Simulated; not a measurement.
# How settings change the result for cubic perovskite-type RbCaH3, size series (40 atoms)

One fixed geometry of cubic perovskite-type RbCaH3, size series (40 atoms) is solved on a ladder of settings. A setting counts as converged where the r.m.s. difference of forces stays under 1 % of the r.m.s. force.

Calculated with an electronic-structure code; Kohn-Sham DFT, PBE, PAW (set soft_2), plane waves.

### Step 1. Starting point

The cell holds 40 atoms: 8 Rb, 8 Ca and 24 H. Cell: a = 9.094 Å, b = 9.094 Å, c = 9.094 Å, α = 90.0°, β = 90.0°, γ = 90.0°. It derives from RbCaH3 (cubic perovskite-type), repeated 2×2×2. Cubic perovskite-type RbCaH3 (cell 4.547, 4.547, 4.547, 90, 90, 90), 2 x 2 x 2 conventional cells; every coordinate displaced by a Gaussian of 0.05 Å.

### Step 2. Plane-wave single point

The first run fixes the reference, at a cutoff of 420 eV.

File input.yaml:

```yaml
crystal:
  lattice:
    - [9.094, 0.0, 0.0]
    - [0.0, 9.094, 0.0]
    - [0.0, 0.0, 9.094]
  atoms:
    - { symbol: Rb, position: [0.0105, 0.00498, 0.00135] }
    - { symbol: Ca, position: [0.2531, 0.24713, 0.25952] }
    - { symbol: H, position: [0.24617, 0.24249, 0.99356] }
    - { symbol: H, position: [0.00126, 0.25388, 0.25685] }
    - { symbol: H, position: [0.25323, 0.99165, 0.25098] }
    - { symbol: Rb, position: [0.00102, 0.98883, 0.49663] }
    - { symbol: Ca, position: [0.24209, 0.24344, 0.74915] }
    - { symbol: H, position: [0.25078, 0.24673, 0.4911] }
    - { symbol: H, position: [0.9988, 0.25374, 0.75057] }
    - { symbol: H, position: [0.23393, 0.99718, 0.75058] }
    - { symbol: Rb, position: [0.9944, 0.50292, 0.00304] }
    - { symbol: Ca, position: [0.25048, 0.75596, 0.25243] }
    - { symbol: H, position: [0.25734, 0.7532, 0.99928] }
    - { symbol: H, position: [0.99902, 0.75237, 0.26085] }
    - { symbol: H, position: [0.23761, 0.49182, 0.24202] }
    - { symbol: Rb, position: [0.00795, 0.49733, 0.50272] }
    - { symbol: Ca, position: [0.24251, 0.75109, 0.74994] }
    - { symbol: H, position: [0.24244, 0.73992, 0.50153] }
    - { symbol: H, position: [0.99503, 0.75486, 0.7525] }
    - { symbol: H, position: [0.2579, 0.49533, 0.74687] }
    - { symbol: Rb, position: [0.49549, 0.99716, 0.00021] }
    - { symbol: Ca, position: [0.75223, 0.24633, 0.26253] }
    - { symbol: H, position: [0.75458, 0.24735, 0.99295] }
    - { symbol: H, position: [0.50536, 0.25179, 0.24519] }
    - { symbol: H, position: [0.74936, 0.98979, 0.25102] }
    - { symbol: Rb, position: [0.49649, 0.00822, 0.48764] }
    - { symbol: Ca, position: [0.75441, 0.2491, 0.74805] }
    - { symbol: H, position: [0.74751, 0.25043, 0.51146] }
    - { symbol: H, position: [0.49996, 0.24701, 0.74077] }
    - { symbol: H, position: [0.74777, 0.9924, 0.75241] }
    - { symbol: Rb, position: [0.49674, 0.49822, 0.00178] }
    - { symbol: Ca, position: [0.74834, 0.75115, 0.2478] }
    - { symbol: H, position: [0.75575, 0.74439, 0.99837] }
    - { symbol: H, position: [0.49922, 0.75294, 0.24601] }
    - { symbol: H, position: [0.74964, 0.50307, 0.25382] }
    - { symbol: Rb, position: [0.49859, 0.50115, 0.50082] }
    - { symbol: Ca, position: [0.75209, 0.74007, 0.7497] }
    - { symbol: H, position: [0.75171, 0.74921, 0.50242] }
    - { symbol: H, position: [0.49888, 0.75568, 0.75065] }
    - { symbol: H, position: [0.75318, 0.49862, 0.75214] }
kpoints:
  mp_grid: { grid: [2, 2, 2] }
hamiltonian:
  xc: pbe
scf:
  occupations: { method: gaussian, width: 0.05 }
output:
  forces: true
  stress: true
  populations: true
  dos:
    method: { smearing: { sigma: 0.1 } }
    de: 0.1
    projected: { site_lists: { Ca: [Ca], H: [H], Rb: [Rb] } }
  eigenvalues: true
  write_density: true
  write_potential: true
  volumetric_format: npy
```

Started as:

```console
dft run input.yaml --threads 4 --pin off --max-ram 8192MiB --backend cpu --events-out ev --progress --plain --runs-dir out
```

Numbers of over 12 decimals in the logs are rounded to 6 here.

Log:

```text
Engine: dft, x86_64-unknown-linux-gnu
Pseudopotentials: kind: paw
Pseudopotential: Rb, paw, valence charge 9, recommended cutoff 420 eV (normal), Rb.paw
Pseudopotential: Ca, paw, valence charge 10, recommended cutoff 420 eV (normal), Ca.paw
Pseudopotential: H, paw, valence charge 1, recommended cutoff 420 eV (normal), H.paw
Functional definition: PBE
  parameter kappa = 0.804
  parameter beta = 0.066725
  exchange = pbe_x(kappa = kappa, mu = beta*pi^2/3)
  correlation = pbe_c(beta = beta)
Crystal: 40 atoms, lattice volume = 752.081 Å³
Basis set: ecut = 420 eV, 14771 PW (Γ), exchange–correlation on 128×128×128 points (8 copies of the dense FFT grid, shifted against one another)
Bands: 128, of which v1, the nominal top of the filled ones, is band 88 counted from 1 (87 counted from 0)
Symmetry: 1 space group operations
Space group: P1 (ITA 1), of the structure as read, at distance tolerance 9.1e-5 Å
k-points: 8
Non-local potential: Rb, projectors of the file, l = 0: 3, l = 1: 2, l = 2: 2
Non-local potential: Ca, projectors of the file, l = 0: 3, l = 1: 2, l = 2: 2
Non-local potential: H, projectors of the file, l = 0: 2, l = 1: 1
PAW form: soft (Blöchl's): semilocal exchange-correlation on the pseudo side does not see the compensation charge
PAW one-centre angular grid: Rb, 110 points (default); XC on 64 Gauss nodes
PAW one-centre angular grid: Ca, 110 points (default); XC on 64 Gauss nodes
PAW one-centre angular grid: H, 110 points (default); XC on 64 Gauss nodes
Initial density: superposition of atomic densities (neutral atoms: chi_scale 0, normalization atom), corrected by the library's trained network
Initial wavefunctions: pseudopotential atomic-orbital guess
Functional: x = pbe(κ = 0.804, μ = 0.219515), c = pbe(β = 0.066725)
SCF iter   1: F=—  HF=-41069.627943 eV  |F-HF|=—  |Δ(HF+E_count)|=         —  Δρ=8.83e-4  dr2=9.00e-3  ethr=1.77e-3  ⟨swp⟩=11.0  Hψ=6127  notcnv=0  defer=19
preconditioner: auto → Resta (q_TF=auto, 2.142 Å⁻¹)  ε∞=2.6  [insulator: Δε(μ)=3.083 eV  Ē_g=10.580 eV  σ=0.050 eV  W_gap=1.00  n_scr=122 (ndim 8)  ℏωp=13.3 eV  f_vac=0.000  D(μ)=0.00/eV (n_scr^D=0)  ε∞_Penn≈2.6]
SCF iter   2: F=—  HF=-41069.632725 eV  |F-HF|=—  |Δ(HF+E_count)|=   4.78e-3  Δρ=5.10e-4  dr2=2.81e-3  ethr=5.12e-6  ⟨swp⟩=3.0  Hψ=2353  notcnv=0  defer=102
SCF iter   3: F=—  HF=-41069.633109 eV  |F-HF|=—  |Δ(HF+E_count)|=   3.83e-4  Δρ=1.52e-4  dr2=1.51e-4  ethr=1.59e-6  ⟨swp⟩=2.0  Hψ=1324  notcnv=0  defer=102
SCF iter   4: F=—  HF=-41069.633099 eV  |F-HF|=—  |Δ(HF+E_count)|=   9.89e-6  Δρ=3.79e-5  dr2=1.19e-5  ethr=8.56e-8  ⟨swp⟩=2.0  Hψ=1323  notcnv=0  defer=102
SCF iter   5: F=—  HF=-41069.634152 eV  |F-HF|=—  |Δ(HF+E_count)|=   1.05e-3  Δρ=1.18e-5  dr2=1.19e-6  ethr=6.76e-9  ⟨swp⟩=2.0  Hψ=1452  notcnv=0  defer=102
SCF iter   6: F=-41069.634153 eV  HF=-41069.634153 eV  |F-HF|=7.28e-8  |Δ(HF+E_count)|=   1.30e-6  Δρ=2.57e-6  dr2=5.85e-8  ethr=5.68e-11  ⟨swp⟩=15.8  Hψ=9063  notcnv=0
SCF 1 converged in 6 iterations: F = -41069.634153 eV  dr2 = 5.85e-8
  greatest PAW one-centre occupation: 0.995 electrons in one spin orbital (limit 2), on the Ca atom at site 1 (counted from 0), in its partial waves of l = 0
SCF converged after 6 iterations
Free energy (F): -41069.634153 eV
Harris-Foulkes:  -41069.634153 eV  (|F-HF|=7.28e-8)
Internal energy: -41069.634153 eV  (E = F + TS)
E sigma→0 (E₀):  -41069.634153 eV
Fermi energy:    3.707509 eV
--- Per-component energies (eV) ---
  E_band       = -2087.857578
  E_kinetic    = 4084.924173
  E_local      = -11371.906091  (includes V_loc(G=0)·N_el)
  E_nonlocal   = 1924.981578
  E_hartree    = 3424.121950
  E_xc         = -2362.895935
  E_vxc        = -2748.718409  (∫ρ·V_xc dr)
  E_paw        = -27821.483756  (= ΣΔE_a)
  E_vpaw       = -825.354960  (= ΣTr[D̂ρ^β])
  E_aug_tail   = -0.027822  (compensation charges beyond the density's cutoff)
  E_ewald      = -8947.348251
  E_smearing   = -0.000000  (= −TS)
  E_closure    = 0.000000  (closes the sum)
  Σ components = -41069.634153   (vs F -41069.634153, Δ=0.00e0)
--- Forces (eV/Å), atoms counted from 1 ---
  atom   1  Rb    -0.20554593    -0.04404450    -0.03671630
  atom   2  Ca    -0.14013354     0.00517617    -0.80826037
  atom   3  H      0.02709131    -0.02541027     0.30981535
  atom   4  H      0.00764450    -0.10631121     0.03265664
  atom   5  H     -0.00728765     0.42833792     0.04950678
  atom   6  Rb    -0.10906579     0.01148310     0.09500208
  atom   7  Ca     0.36297128     0.19778007    -0.15191832
  atom   8  H     -0.00342116    -0.03305754     0.53204755
  atom   9  H      0.03987532    -0.00506439    -0.05719155
  atom  10  H      0.03648223     0.01673740    -0.05898559
  atom  11  Rb     0.04662422    -0.08784675     0.04914713
  atom  12  Ca    -0.09347725    -0.65016354    -0.13738437
  atom  13  H     -0.09587628     0.00717396     0.07446695
  atom  14  H      0.06088603     0.03511633    -0.08269391
[...]
atom  39  H     -0.08846676    -0.06056608    -0.02553652
  atom  40  H     -0.00637833    -0.14837422    -0.02832946
  max |Σ_I F_I| component: 1.17e-4 eV/Å
--- Stress (GPa, compression-positive) ---
       -0.059093       0.002823       0.005979
        0.002823       0.010504      -0.009230
        0.005979      -0.009230       0.059943
  P = ⅓ Tr σ = 0.0038 GPa (0.038 kbar)
--- Band table (eV; the first three rows and the last of 8) ---
  k-point 0: bands = ["-36.7694", "-36.6395", "-36.6155", "-36.5607", [... 112 levels ...], "8.1969", "8.2217", "8.2343", "8.3533", "8.3677", "8.3804", "8.4564", "8.4684", "8.4883", "8.5010", "8.5256", "8.5506"]
[...]
--- Löwdin populations: 40 sites ---
  site symbol       q [e]
     0     Rb      8.3545
     1     Ca      8.4697
     2      H      1.6454
[...]
39      H      1.6511
  spilling = 0.010467 (of n_electrons = 176.000000)
```

The job ended after 16 s (4 threads of AMD EPYC 7R43, shared host; peak memory 2.2 GiB; 62 s of CPU time).

Numbers from this run:

* free energy: -41069.6342 eV
* free energy per atom: -1026.7409 eV/atom
* SCF cycles: 6
* pressure: 0.003785 GPa
* r.m.s. force component: 0.1821 eV/Å
* longest force: 0.8203 eV/Å
* Fermi energy: 3.708 eV
* gap (highest filled to lowest empty level): 3.111 eV
* spilling of the projection: 0.01047

The r.m.s. force component of 0.18 eV/Å and the pressure of 0.0038 GPa set the scale for the differences below.

### Step 3. Support functions high

The cell is solved in localised support functions. The level high gives here a grid of 48×48×48 points and a radius of 4.78 Å.

This step: Kohn-Sham DFT, PBE, PAW (set soft_2), localised support functions (high).

input.yaml, the sections that differ from step 2:

```yaml
scf:
  occupations: { method: gaussian, width: 0.05 }
  eigensolver: { kind: { support_functions: { accuracy: high } } }
  max_iter: 150
output:
  forces: true
  stress: true
# crystal, kpoints, hamiltonian: as in step 2
```

Log:

```text
Warning: scf.eigensolver.kind.support_functions: disabling space-group detection — the functions' gradient is summed over unrotated k-points, so no spatial operation reduces the k-mesh or symmetrises the density; time reversal is kept, so that k and −k are solved as one point where they differ and the mesh holds both, and exact exchange and, on two spinor components, a DFT+U term hold to it where the run has them: [...]
settings of this run that can trade accuracy for cost: scf.eigensolver.kind.support_functions [...]
[...]
Crystal: 40 atoms, lattice volume = 752.081 Å³
Basis set: ecut = 420 eV, 14771 PW (Γ), exchange–correlation on 128×128×128 points (8 copies of the dense FFT grid, shifted against one another)
Bands: 106, of which v1, the nominal top of the filled ones, is band 88 counted from 1 (87 counted from 0)
Symmetry: 1 space group operations
k-points: 8
[...]
Eigensolver: Support functions (high, 48×48×48 points, laid for a spacing of at most 0.192795 Å, radius 4.776125 Å, 1 species' potentials softened for the grid, 3 wholly corrected for its errors in the mean over positions, 3 with the egg-box correction, energy correction by stochastic trace)
[...]
SCF iter   1: F=—  HF=-41068.662884 eV  |F-HF|=—  |Δ(HF+E_count)|=         —  Δρ=5.98e-2  dr2=3.13e1  ethr=1.00e-1
[...]
SCF iter  12: F=—  HF=-41069.678567 eV  |F-HF|=—  |Δ(HF+E_count)|=   1.46e-4  Δρ=1.31e-6  dr2=6.73e-9  ethr=2.97e-12  κ⁻¹=9.1e-8(r=7)
SCF iter  13: F=-41069.678625 eV  HF=-41069.678625 eV  |F-HF|=5.82e-11  |Δ(HF+E_count)|=   5.84e-5  Δρ=4.07e-7  dr2=7.93e-10  ethr=2.97e-12
SCF 1 converged in 13 iterations: F = -41069.679614 eV  dr2 = 7.93e-10
[...]
SCF converged after 13 iterations
Stability not checked: this state was not tested for a lower state beside it, because the mixer in use, unlike msr1, does not test its closes by its own steps (another_mixer; see scf.mixing.algorithm and scf.lower_state_search)
Free energy (F): -41069.679614 eV
[...]
Internal energy: -41069.679614 eV  (E = F + TS)
E sigma→0 (E₀):  -41069.679614 eV
Fermi energy:    3.707596 eV
[...]
Σ components = -41069.679614   (vs F -41069.679614, Δ=0.00e0)
--- Forces (eV/Å), atoms counted from 1 ---
  atom   1  Rb    -0.20529301    -0.04395590    -0.03686936
  atom   2  Ca    -0.14005238     0.00534720    -0.80755075
  atom   3  H      0.02711945    -0.02554423     0.30968321
  atom   4  H      0.00756992    -0.10638381     0.03264613
[...]
atom  40  H     -0.00641173    -0.14818625    -0.02830260
  max |Σ_I F_I| component: 8.04e-4 eV/Å
--- Stress (GPa, compression-positive) ---
       -0.059409       0.002802       0.005952
        0.002802       0.010141      -0.009211
        0.005952      -0.009211       0.059417
  P = ⅓ Tr σ = 0.0034 GPa (0.034 kbar)
--- Band table (eV; the first three rows and the last of 8) ---
[...]
guard bands above this table: 15 of the run's 106 bands (output.publish_guard_bands: true publishes all)
[...]
```

It took 60 s on 4 threads; peak memory 1.6 GiB.

The program notes that the band table was not solved further than the SCF left it and it switched symmetry off.

Keys that differ from the reference: support_functions.accuracy = "high" and scf.max_iter = 150.

Forces differ from the reference by 0.16 meV/Å r.m.s., 0.087 % of their size, well within a tolerance of 1 %; the energy by -1.1 meV/atom. It took 60 s and 13 cycles; the reference's time can't be set against it, since the two runs asked for unlike analyses.

### Step 4. K-mesh 3×3×3

Large cells are often run on few k-points; this run checks whether the reference had enough.

This step: Kohn-Sham DFT, PBE, PAW (set soft_2), plane waves.

input.yaml, the sections that differ from step 3:

```yaml
kpoints:
  mp_grid: { grid: [3, 3, 3] }
scf:
  occupations: { method: gaussian, width: 0.05 }
output:
  forces: true
  stress: true
  populations: true
  dos:
    method: { smearing: { sigma: 0.1 } }
    de: 0.1
    projected: { site_lists: { Ca: [Ca], H: [H], Rb: [Rb] } }
  eigenvalues: true
# crystal, hamiltonian: as in step 3
```

Log:

```text
[...]
Crystal: 40 atoms, lattice volume = 752.081 Å³
Basis set: ecut = 420 eV, 14771 PW (Γ), exchange–correlation on 128×128×128 points (8 copies of the dense FFT grid, shifted against one another)
Bands: 128, of which v1, the nominal top of the filled ones, is band 88 counted from 1 (87 counted from 0)
Symmetry: 1 space group operations
[...]
k-points: 14 of 27 (time reversal used)
[...]
SCF iter   1: F=—  HF=-41069.630035 eV  |F-HF|=—  |Δ(HF+E_count)|=         —  Δρ=8.96e-4  dr2=9.69e-3  ethr=1.77e-3  ⟨swp⟩=10.7  Hψ=10625  notcnv=0  defer=48
[...]
SCF iter   5: F=—  HF=-41069.635623 eV  |F-HF|=—  |Δ(HF+E_count)|=   1.03e-3  Δρ=8.59e-6  dr2=4.66e-7  ethr=5.62e-9  ⟨swp⟩=2.0  Hψ=2522  notcnv=0  defer=190
SCF iter   6: F=-41069.635623 eV  HF=-41069.635623 eV  |F-HF|=3.31e-8  |Δ(HF+E_count)|=   5.23e-7  Δρ=2.73e-6  dr2=5.01e-8  ethr=5.68e-11  ⟨swp⟩=14.2  Hψ=10372  notcnv=0
SCF 1 converged in 6 iterations: F = -41069.635623 eV  dr2 = 5.01e-8
[...]
SCF converged after 6 iterations
Free energy (F): -41069.635623 eV
[...]
Internal energy: -41069.635623 eV  (E = F + TS)
E sigma→0 (E₀):  -41069.635623 eV
Fermi energy:    3.707480 eV
[...]
Σ components = -41069.635623   (vs F -41069.635623, Δ=0.00e0)
--- Forces (eV/Å), atoms counted from 1 ---
  atom   1  Rb    -0.20554507    -0.04405149    -0.03670422
  atom   2  Ca    -0.14018281     0.00518877    -0.80844283
  atom   3  H      0.02710756    -0.02536906     0.30978911
  atom   4  H      0.00764704    -0.10638557     0.03273801
[...]
atom  40  H     -0.00636867    -0.14834770    -0.02832774
  max |Σ_I F_I| component: 1.72e-4 eV/Å
--- Stress (GPa, compression-positive) ---
       -0.060502       0.002819       0.005976
        0.002819       0.009018      -0.009232
        0.005976      -0.009232       0.058421
  P = ⅓ Tr σ = 0.0023 GPa (0.023 kbar)
--- Band table (eV; the first three rows and the last of 14) ---
[...]
--- Löwdin populations: 40 sites ---
  site symbol       q [e]
     0     Rb      8.3557
     1     Ca      8.4700
     2      H      1.6451
[...]
39      H      1.6507
  spilling = 0.010443 (of n_electrons = 176.000000)
```

Elapsed: 46 s, on 4 threads; peak memory 2.6 GiB.

Forces differ from the reference by 0.046 meV/Å r.m.s., 0.025 % of their size, well within a tolerance of 1 %. It took 46 s and 6 cycles; the reference's time can't be set against it, since the two runs asked for unlike analyses.

### Step 5. Accuracy high

The program's preset is set to high. The cutoff stays at 420 eV, so this doesn't test the plane-wave basis.

input.yaml, the sections that differ from step 4:

```yaml
kpoints:
  mp_grid: { grid: [2, 2, 2] }
output:
  forces: true
  stress: true
  populations: true
  dos:
    method: { smearing: { sigma: 0.15 } }
    de: 0.1
    projected: { site_lists: { Ca: [Ca], H: [H], Rb: [Rb] } }
  eigenvalues: true
accuracy: high
# crystal, hamiltonian, scf: as in step 4
```

Log:

```text
[...]
Crystal: 40 atoms, lattice volume = 752.081 Å³
Basis set: ecut = 420 eV, 14771 PW (Γ), exchange–correlation on 144×144×144 points (8 copies of the dense FFT grid, shifted against one another)
Bands: 128, of which v1, the nominal top of the filled ones, is band 88 counted from 1 (87 counted from 0)
Symmetry: 1 space group operations
[...]
k-points: 8
[...]
SCF iter   1: F=—  HF=-41069.628108 eV  |F-HF|=—  |Δ(HF+E_count)|=         —  Δρ=8.83e-4  dr2=9.00e-3  ethr=1.77e-3  ⟨swp⟩=11.0  Hψ=6127  notcnv=0  defer=19
[...]
SCF iter   7: F=—  HF=-41069.634154 eV  |F-HF|=—  |Δ(HF+E_count)|=   8.98e-8  Δρ=5.93e-7  dr2=2.70e-9  ethr=3.20e-11  ⟨swp⟩=2.0  Hψ=1324  notcnv=0
SCF iter   8: F=-41069.634154 eV  HF=-41069.634154 eV  |F-HF|=1.82e-10  |Δ(HF+E_count)|=   4.25e-9  Δρ=1.25e-7  dr2=1.23e-10  ethr=1.00e-12  ⟨swp⟩=5.0  Hψ=3099  notcnv=0
SCF 1 converged in 8 iterations: F = -41069.634154 eV  dr2 = 1.23e-10
[...]
SCF converged after 8 iterations
Free energy (F): -41069.634154 eV
[...]
Internal energy: -41069.634154 eV  (E = F + TS)
E sigma→0 (E₀):  -41069.634154 eV
Fermi energy:    3.707527 eV
[...]
Σ components = -41069.634154   (vs F -41069.634154, Δ=0.00e0)
--- Forces (eV/Å), atoms counted from 1 ---
  atom   1  Rb    -0.20555454    -0.04406058    -0.03672230
  atom   2  Ca    -0.14015094     0.00523581    -0.80825203
  atom   3  H      0.02709164    -0.02540487     0.30981605
  atom   4  H      0.00765884    -0.10630698     0.03265662
[...]
atom  40  H     -0.00638041    -0.14838720    -0.02832363
  max |Σ_I F_I| component: 2.86e-6 eV/Å
--- Stress (GPa, compression-positive) ---
       -0.059081       0.002824       0.005979
        0.002824       0.010510      -0.009230
        0.005979      -0.009230       0.059949
  P = ⅓ Tr σ = 0.0038 GPa (0.038 kbar)
--- Band table (eV; the first three rows and the last of 8) ---
[...]
--- Löwdin populations: 40 sites ---
  site symbol       q [e]
     0     Rb      8.3545
     1     Ca      8.4697
     2      H      1.6454
[...]
39      H      1.6511
  spilling = 0.010467 (of n_electrons = 176.000000)
```

Wall time 17 s (4 threads); peak memory 2.3 GiB.

Forces differ from the reference by 0.013 meV/Å r.m.s., 0.0073 % of their size, well within a tolerance of 1 %.

(Part 1 of 3 ends here.)

[Logs are printed without paths, hosts, clocks, repeated set-up lines and the standing remarks that a program may print on its own settings, such as how far it seeks lower states.]

[Hosts, paths, dates, database ids (printed as entryN), source tags and the programs' standing remarks are cut or masked in the printed files.]
